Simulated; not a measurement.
## KS3Br (model structure): convergence and level of theory in optics

Aim: to see which settings the spectrum of KS3Br (model structure) depends on, and what each costs. The cell was made here by substitution or stacking, whether or not such a phase is known. It was built so: All I replaced by Br and O replaced by S in the R3m structure of KIO3.

Calculated with an electronic-structure code; DFT, PBE, plane-wave PAW, default files, scalar-relativistic, independent-particle optical response without local fields.

## (1) Set-up

Symmetry: R3m, No. 160, trigonal system. The conventional cell has a = 7.375 Å, b = 7.375 Å, c = 9.218 Å, α = 90.00°, β = 90.00°, γ = 120.00°. Nearest to Br lie 3 S at 2.08 Å. K has 12 S at 3.51 to 4.04 Å nearest. S has 1 Br at 2.08 Å and 4 K at 3.51 to 4.04 Å nearest. All I replaced by Br and O replaced by S in the R3m structure of KIO3. Farther neighbours and most contacts between anions are not listed.

## (2) Relaxation

The structure was built or cut out here, so it is relaxed before any spectrum is computed.

This step: DFT, PBE, plane-wave PAW, default files, scalar-relativistic, relaxation.

input.yaml reads:

```yaml
crystal:
  lattice:
    - [3.687534, 2.12899875, 3.07282867]
    - [-3.687534, 2.12899875, 3.07282867]
    - [0.0, -4.2579975, 3.07282867]
  atoms:
    - { symbol: Br, position: [0.5, 0.5, 0.5] }
    - { symbol: K, position: [0.0093, 0.0093, 0.0093] }
    - { symbol: S, position: [0.1072, 0.5442, 0.5442] }
    - { symbol: S, position: [0.5442, 0.5442, 0.1072] }
    - { symbol: S, position: [0.5442, 0.1072, 0.5442] }
kpoints:
  mp_grid: { grid: [4, 4, 4] }
scf:
  occupations: { method: fermi_dirac, width: 0.05 }
hamiltonian:
  xc: pbe
  pseudopotentials: { kind: paw }
output:
  forces: true
  stress: true
relax:
  f_tol: 0.02
  max_steps: 50
  cell: {}
```

Launch:

```console
$ dft run input.yaml --threads 2 --pin off --max-ram 5120MiB --backend cpu --events-out ev --progress --plain --runs-dir out
```

Numbers of over 12 decimals in the logs are rounded to 6 here.

The program printed:

```text
Engine: dft, aarch64-unknown-linux-gnu
Pseudopotentials: kind: paw
Pseudopotential: Br, paw, valence charge 7, recommended cutoff 420 eV (normal), Br.paw
Pseudopotential: K, paw, valence charge 9, recommended cutoff 420 eV (normal), K.paw
Pseudopotential: S, paw, valence charge 6, recommended cutoff 420 eV (normal), S.paw
Functional definition: PBE
  parameter kappa = 0.804
[...]
cell:  # Å, volume = 168.0555 Å³
    - [3.787263, 2.186577, 3.382293]
    - [-3.787263, 2.186577, 3.382293]
    - [1.026627467056626e-17, -4.373155, 3.382293]
  atoms:
    - { symbol: Br, position: [0.370016, 0.370016, 0.370016] }
    - { symbol: K, position: [0.058406, 0.058406, 0.058406] }
    - { symbol: S, position: [-0.053927, 0.665203, 0.665203] }
    - { symbol: S, position: [0.665203, 0.665203, -0.053927] }
    - { symbol: S, position: [0.665203, -0.053927, 0.665203] }
[key lines of the parts left out:]
SCF converged after 6 iterations
Free energy (F): -7028.595540 eV
Fermi energy:    2.539822 eV
P = ⅓ Tr σ = 0.0217 GPa (0.217 kbar)
```

Wall time 43 s (2 threads of Arm Neoverse V1, shared host); peak memory 0.31 GiB; 83 s of CPU time.

Relaxation path:

| step | energy less that of the first step (eV) | largest force component (eV/Å) | pressure (GPa) | volume (Å³) |
| --- | --- | --- | --- | --- |
| 1 | 0.0000 | 2.2024 | 5.22 | 144.74 |
| 2 | -0.5957 | 0.4650 | 0.45 | 149.82 |
| 3 | -0.7224 | 0.1301 | -0.17 | 148.77 |
| 4 | -0.8613 | 0.1367 | 0.20 | 142.77 |
| 5 | -0.9414 | 0.2862 | 0.97 | 140.21 |
| 6 | -1.0005 | 0.3506 | 1.05 | 142.68 |
| 7 | -1.1216 | 0.9614 | 1.40 | 145.67 |
| 8 | -1.7686 | 1.9261 | 4.23 | 143.57 |
| 9 | -2.0776 | 1.4171 | 8.14 | 147.09 |
| 10 | -2.7744 | 0.7852 | 1.10 | 165.41 |
| 11 | -3.0448 | 0.8357 | 1.23 | 179.11 |
| 12 | -3.1660 | 0.4451 | 0.69 | 177.75 |
| 13 | -3.2777 | 0.2288 | -0.10 | 177.68 |
| 14 | -3.3652 | 0.2199 | -0.36 | 177.55 |
| 15 | -3.4698 | 0.2570 | -0.40 | 173.85 |
| 16 | -3.5128 | 0.2322 | 0.19 | 169.16 |
| 17 | -3.4948 | 0.1149 | 0.70 | 158.36 |
| 18 | -3.5269 | 0.0718 | -0.05 | 169.02 |
| 19 | -3.5320 | 0.0781 | -0.01 | 169.75 |
| 20 | -3.5330 | 0.0657 | -0.09 | 168.12 |
| 21 | -3.5332 | 0.0012 | 0.00 | 168.06 |
| 22* | -3.5351 | 0.0005 | 0.02 | 168.06 |

Relaxation steps marked * repeat the geometry before them on a plane-wave basis chosen anew for their cell, so energy and pressure can jump there. Relaxation step 17 was tried and not accepted.

The run keeps the 6 symmetry operations that it works with, so distortions that break them were not tested.

| conventional cell, symmetrised | before | after | change |
| --- | --- | --- | --- |
| a (Å) | 7.375 | 7.575 | +2.7 % |
| b (Å) | 7.375 | 7.575 | +2.7 % |
| c (Å) | 9.218 | 10.147 | +10.1 % |
| volume (Å³/atom) | 28.95 | 33.61 | +16.1 % |

The atoms that moved most (Å, as changes of fractional coordinates times the final cell):

| atom | dx | dy | dz | length |
| --- | --- | --- | --- | --- |
| Br1 | 0.000 | 0.000 | -1.319 | 1.319 |
| S3 | -1.068 | -0.617 | 0.274 | 1.264 |
| S5 | 1.068 | -0.617 | 0.274 | 1.264 |
| S4 | 0.000 | 1.234 | 0.274 | 1.264 |
| K2 | 0.000 | 0.000 | 0.498 | 0.498 |

The relaxation ends with a largest force component of 5.1e-4 eV/Å and a pressure of 0.02 GPa.

## (3) Spectrum

The spectrum is a sum over vertical transitions between filled and empty bands at the fixed density, so many empty bands are needed.

This step: DFT, PBE, plane-wave PAW, default files, scalar-relativistic, independent-particle optical response without local fields.

input.yaml reads:

```yaml
crystal:
  lattice:
    - [3.7872630962, 2.1865773681, 3.3822926211]
    - [-3.7872630962, 2.1865773681, 3.3822926211]
    - [0.0, -4.3731547362, 3.3822926211]
  atoms:
    - { symbol: Br, position: [0.3700163366, 0.3700163366, 0.3700163366] }
    - { symbol: K, position: [0.0584057016, 0.0584057016, 0.0584057016] }
    - { symbol: S, position: [-0.0539270518, 0.6652025068, 0.6652025068] }
    - { symbol: S, position: [0.6652025068, 0.6652025068, -0.0539270518] }
    - { symbol: S, position: [0.6652025068, -0.0539270518, 0.6652025068] }
kpoints:
  mp_grid: { grid: [4, 4, 4] }
scf:
  occupations: { method: fixed }
hamiltonian:
  xc: pbe
  pseudopotentials: { kind: paw }
output:
  optics:
    e_range: [0, 30]
    de: 0.05
    sigma: 0.15
    nscf_kmesh: { grid: [6, 6, 6] }
    bands: auto
```

The program printed:

```text
[...]
Crystal: 5 atoms, lattice volume = 168.056 Å³
Basis set: ecut = 420 eV, 3299 PW (Γ)
Bands: 22, of which v1, the nominal top of the filled ones, is band 17 counted from 1 (16 counted from 0)
[...]
k-points: 13 of 64 (time reversal used)
[...]
SCF 1 converged in 10 iterations: F = -7028.595770 eV  dr2 = 7.82e-13
[...]
SCF converged after 10 iterations
Free energy (F): -7028.595770 eV
[...]
Fermi energy:    1.794546 eV
[...]
(head of the table of spectra)
# eps_inf(xx yy zz) = 5.594334 5.594334 3.028696
# eps_inf_bands = all
# eps_inf_summed_bands(xx yy zz) = 5.587001 5.587001 3.019770
# eps_inf_completed(xx yy zz) = 5.594334 5.594334 3.028696
# k_sum = mesh_cells
# eps2_relative_error = 0.0006
# eps_inf_relative_error = 0.0037
# f_sum_n_eff(xx yy zz) = 28.321763 28.321763 27.857664 of n_electrons = 34.000000
# f_sum_n_eff_momentum_only(xx yy zz) = 34.761203 34.761203 34.186890
# n_bands = 89
# n_bands_set_by = photon_energy
# valid_up_to_ev = 28.098393
# evaluated_top_ev = 60.050000
# all_electron_strengths = true
# band_completion = completed
# lanczos_steps = 8
# wanted_up_to_ev = 24.650000
# change_inside_cells = 0.0001 (estimated)
```

The job ended after 96 s (2 threads; peak memory 1.2 GiB).

This step gave:

- electronic dielectric constant ε∞, mean over x, y and z (by symmetry where fewer were run): 4.739
- absorption onset, first axis (α over 10⁴ cm⁻¹, or the direct gap if that lies higher): 1.709 eV
- main peak of Im epsilon, first axis: 5.620 eV
- centre of weight of the strongest loss peak in the window: 22.23 eV
- photocurrent from vertical transitions in a film 500 nm thick on a perfect mirror (two passes), AM1.5G, no front reflection, all carriers collected: 21.92 mA/cm²
- least direct gap on the mesh: 1.670 eV
- bands summed: 89
- spectra valid up to: 28.10 eV
- program's estimate of the k-sum error in Im epsilon: 0.06 %
- electrons in the f-sum: 28.32

The Im ε has structure finer than the step of the table below, so its rows give means over 1 eV, whole bins alone (the curve runs from 0 to 25.9 eV). Peaks (eV: height): E ∥ x or y 3.5: 10.3, 5.6: 11.6, 6.7: 6.01, 7.8: 7.92, 9.3: 3.15; E ∥ z 3.5: 1.00, 7.2: 5.81, 9.2: 3.25, 10.7: 3.79, 21.3: 1.16.

Im ε against photon energy; means over each step:

| photon energy (eV) | E ∥ x or y | E ∥ z |
| --- | --- | --- |
| 1 | 5.0e-4 | 2.5e-4 |
| 2 | 1.02 | 0.107 |
| 3 | 5.70 | 0.571 |
| 4 | 5.21 | 0.577 |
| 5 | 1.15 | 0.112 |
| 6 | 4.78 | 1.15 |
| 7 | 4.66 | 3.84 |
| 8 | 5.09 | 3.23 |
| 9 | 2.40 | 2.62 |
| 10 | 1.99 | 2.33 |
| 11 | 1.72 | 3.13 |
| 12 | 1.11 | 2.24 |
| 13 | 1.22 | 1.87 |
| 14 | 0.778 | 1.75 |
| 15 | 0.537 | 1.21 |
| 16 | 0.463 | 0.598 |
| 17 | 0.352 | 0.454 |
| 18 | 0.374 | 0.420 |
| 19 | 0.478 | 0.496 |
| 20 | 0.884 | 0.710 |
| 21 | 0.848 | 0.917 |
| 22 | 0.444 | 0.589 |
| 23 | 0.296 | 0.436 |
| 24 | 0.264 | 0.265 |
| 25 | 0.192 | 0.158 |

## (4) Functional PBEsol

The cell stays as it is, so only the potential changes with the functional.

This step: DFT, PBEsol, plane-wave PAW, default files, scalar-relativistic, independent-particle optical response without local fields.

Edit input.yaml of step 3 so:

```diff
@@ -16,3 +16,3 @@
 hamiltonian:
-  xc: pbe
+  xc: pbesol
   pseudopotentials: { kind: paw }
```

The program printed:

```text
[...]
Crystal: 5 atoms, lattice volume = 168.056 Å³
Basis set: ecut = 420 eV, 3299 PW (Γ)
Bands: 22, of which v1, the nominal top of the filled ones, is band 17 counted from 1 (16 counted from 0)
[...]
k-points: 13 of 64 (time reversal used)
[...]
SCF 1 converged in 10 iterations: F = -6908.552781 eV  dr2 = 9.92e-13
[...]
SCF converged after 10 iterations
Free energy (F): -6908.552781 eV
[...]
Fermi energy:    1.751403 eV
[...]
(head of the table of spectra)
# eps_inf(xx yy zz) = 5.684742 5.684742 3.094998
# eps_inf_bands = all
# eps_inf_summed_bands(xx yy zz) = 5.677378 5.677378 3.086066
# eps_inf_completed(xx yy zz) = 5.684742 5.684742 3.094998
# k_sum = mesh_cells
# eps2_relative_error = 0.0006
# eps_inf_relative_error = 0.0037
# f_sum_n_eff(xx yy zz) = 28.312516 28.312516 27.852233 of n_electrons = 34.000000
# f_sum_n_eff_momentum_only(xx yy zz) = 34.784226 34.784226 34.217100
# n_bands = 89
# n_bands_set_by = photon_energy
# valid_up_to_ev = 28.004691
# evaluated_top_ev = 59.800000
# all_electron_strengths = true
# band_completion = completed
# lanczos_steps = 8
# wanted_up_to_ev = 24.550000
# change_inside_cells = 0.0001 (estimated)
```

Elapsed: 96 s, on 2 threads; peak memory 1.2 GiB; 3.2 min of CPU time.

Read-outs, printed or worked out from the files:

| Item | Value |
| --- | --- |
| electronic dielectric constant ε∞, mean over x, y and z (by symmetry where fewer were run) | 4.821 |
| absorption onset, first axis (α over 10⁴ cm⁻¹, or the direct gap if that lies higher) | 1.701 eV |
| centre of weight of the strongest loss peak in the window | 22.18 eV |
| photocurrent from vertical transitions in a film 500 nm thick on a perfect mirror (two passes), AM1.5G, no front reflection, all carriers collected | 22.23 mA/cm² |
| least direct gap on the mesh | 1.645 eV |
| spectra valid up to | 28.00 eV |
| electrons in the f-sum | 28.31 |

The runs together, line E ∥ x or y. The Im ε, E ∥ x or y by photon energy; read off at these points:

| photon energy (eV) | base run | functional PBEsol |
| --- | --- | --- |
| 1.00 | 0 | 0 |
| 1.50 | 0.0114 | 0.0172 |
| 2.00 | 1.33 | 1.27 |
| 2.50 | 3.08 | 3.43 |
| 3.00 | 4.45 | 4.05 |
| 3.50 | 10.3 | 10.6 |
| 4.00 | 4.51 | 4.61 |
| 4.50 | 0.0577 | 0.0688 |
| 5.00 | 0.0584 | 0.108 |
| 5.50 | 8.70 | 8.67 |
| 5.60 | 11.6 | 11.4 |
| 6.00 | 1.56 | 2.13 |
| 6.50 | 4.38 | 5.35 |
| 6.65 | 6.01 | 5.91 |
| 7.00 | 5.52 | 5.70 |
| 7.50 | 2.58 | 3.08 |
| 7.80 | 7.92 | 7.50 |
| 8.00 | 4.44 | 4.06 |
| 8.25 | 5.28 | 5.33 |
| 8.50 | 2.52 | 2.24 |
| 9.00 | 2.36 | 2.58 |
| 9.50 | 2.73 | 2.51 |
| 10.00 | 1.52 | 1.69 |
| 10.50 | 2.18 | 2.05 |
| 11.00 | 1.78 | 1.70 |
| 11.50 | 1.22 | 1.20 |
| 12.00 | 1.04 | 1.03 |
| 12.50 | 1.19 | 1.26 |
| 13.00 | 1.15 | 1.11 |
| 13.50 | 0.953 | 0.900 |
| 14.00 | 0.813 | 0.778 |
| 14.50 | 0.579 | 0.577 |
| 15.00 | 0.546 | 0.537 |
| 15.50 | 0.453 | 0.486 |
| 16.00 | 0.458 | 0.487 |
| 16.50 | 0.390 | 0.382 |
| 17.00 | 0.350 | 0.352 |
| 17.50 | 0.321 | 0.333 |
| 18.00 | 0.366 | 0.427 |
| 18.50 | 0.451 | 0.393 |
| 19.00 | 0.358 | 0.541 |
| 19.50 | 0.618 | 0.702 |
| 20.00 | 0.911 | 0.951 |
| 20.50 | 0.996 | 0.952 |
| 21.00 | 0.574 | 0.772 |
| 21.50 | 0.587 | 0.356 |
| 22.00 | 0.461 | 0.541 |
| 22.50 | 0.420 | 0.379 |
| 23.00 | 0.249 | 0.304 |
| 23.50 | 0.229 | 0.243 |
| 24.00 | 0.285 | 0.310 |
| 24.50 | 0.216 | 0.206 |
| 25.00 | 0.163 | 0.211 |
| 25.50 | 0.199 | 0.185 |

ε∞ goes from 4.74 to 4.82, the least direct gap goes from 1.67 to 1.65 eV, the onset goes from 1.71 to 1.70 eV and the main peak stays at 5.62 eV, at about the same cost.

## (5) All-electron LAPW

An all-electron basis checks the pseudopotential approximation; it sums at mesh points, without interpolation.

This step: DFT, PBE, all-electron LAPW, scalar-relativistic, independent-particle optical response without local fields.

Edit input.yaml of step 4 so:

```diff
@@ -16,7 +16,7 @@
 hamiltonian:
-  xc: pbesol
-  pseudopotentials: { kind: paw }
+  xc: pbe
+  pseudopotentials: { kind: all_electron, lapw: {} }
 output:
   optics:
-    e_range: [0, 30]
+    e_range: [0, 20]
     de: 0.05
@@ -24,2 +24,2 @@
     nscf_kmesh: { grid: [6, 6, 6] }
-    bands: auto
+    bands: { spectra_wanted_up_to: 20 }
```

The program printed:

```text
[...]
Crystal: 5 atoms, lattice volume = 168.056 Å³
Basis set: ecut = 316.326779 eV, 2121 PW (Γ), exchange–correlation at level 2
Bands: 51, of which v1, the nominal top of the filled ones, is band 42 counted from 1 (41 counted from 0)
[...]
k-points: 13 of 64 (time reversal used)
[...]
SCF 1 converged in 13 iterations: F = -119899.245616 eV  dr2 = 1.25e-12
[...]
SCF converged after 13 iterations
Free energy (F): -119899.245616 eV
[...]
Fermi energy:    2.552249 eV
[...]
(head of the table of spectra)
# eps_inf(xx yy zz) = 5.579919 5.579919 3.020207
# eps_inf_bands = summed_not_served
# eps_inf_summed_bands(xx yy zz) = 5.579919 5.579919 3.020207
# eps_inf_relative_error = 0.0006
# f_sum_n_eff(xx yy zz) = 33.176420 33.176420 32.505029 of n_electrons = 84.000000
# n_bands = 121
# n_bands_set_by = photon_energy
# valid_up_to_ev = 30.064692
# evaluated_top_ev = 379.750000
```

The job ended after 3.3 min (2 threads; peak memory 0.83 GiB).

Numbers from this step:

| Item | Value |
| --- | --- |
| electronic dielectric constant ε∞, mean over x, y and z (by symmetry where fewer were run) | 4.727 |
| centre of weight of the strongest loss peak in the window | 15.38 eV |
| least direct gap on the mesh | 1.672 eV |
| bands summed | 121 |
| spectra valid up to | 30.06 eV |
| electrons in the f-sum | 33.18 |

The sum runs over mesh points 0.19 Å⁻¹ apart with no interpolation, so peaks are partly noise of the mesh and static values carry its error.

The runs together, line E ∥ x or y. Table of Im ε, E ∥ x or y by photon energy; read off at these points:

| photon energy (eV) | base run | all-electron LAPW |
| --- | --- | --- |
| 1.0 | 0 | 0 |
| 2.0 | 1.33 | 1.34 |
| 3.0 | 4.45 | 4.43 |
| 3.5 | 10.3 | 10.2 |
| 3.6 | 10.1 | 10.2 |
| 4.0 | 4.51 | 4.57 |
| 5.0 | 0.0584 | 0.0584 |
| 5.6 | 11.6 | 11.6 |
| 6.0 | 1.56 | 1.55 |
| 6.6 | 5.67 | 5.62 |
| 7.0 | 5.52 | 5.49 |
| 7.8 | 7.92 | 7.94 |
| 8.0 | 4.44 | 4.54 |
| 8.2 | 4.94 | 4.89 |
| 9.0 | 2.36 | 2.35 |
| 10.0 | 1.52 | 1.58 |
| 11.0 | 1.78 | 1.69 |
| 12.0 | 1.04 | 0.952 |
| 13.0 | 1.15 | 1.27 |
| 14.0 | 0.813 | 0.777 |
| 15.0 | 0.546 | 0.538 |
| 16.0 | 0.458 | 0.484 |
| 17.0 | 0.350 | 0.355 |
| 18.0 | 0.366 | 0.383 |
| 19.0 | 0.358 | 0.379 |
| 20.0 | 0.911 | 0.9 |
| 21.0 | 0.574 | - |
| 22.0 | 0.461 | - |
| 23.0 | 0.249 | - |
| 24.0 | 0.285 | - |
| 25.0 | 0.163 | - |

ε∞ goes from 4.74 to 4.73 and the least direct gap stays at 1.67 eV, at 2.0 times the base run's time. This run lacks the estimate for the higher bands; the summed bands alone gave 4.73 in the other. Part of this change is the error of a sum at mesh points without interpolation, not the method.

(Part 1 of 2 ends here.)

[Logs are printed without paths, hosts, clocks, repeated set-up lines and the standing remarks that a program may print on its own settings, such as how far it seeks lower states.]

[Hosts, paths, dates, database ids (printed as entryN), source tags and the programs' standing remarks are cut or masked in the printed files.]
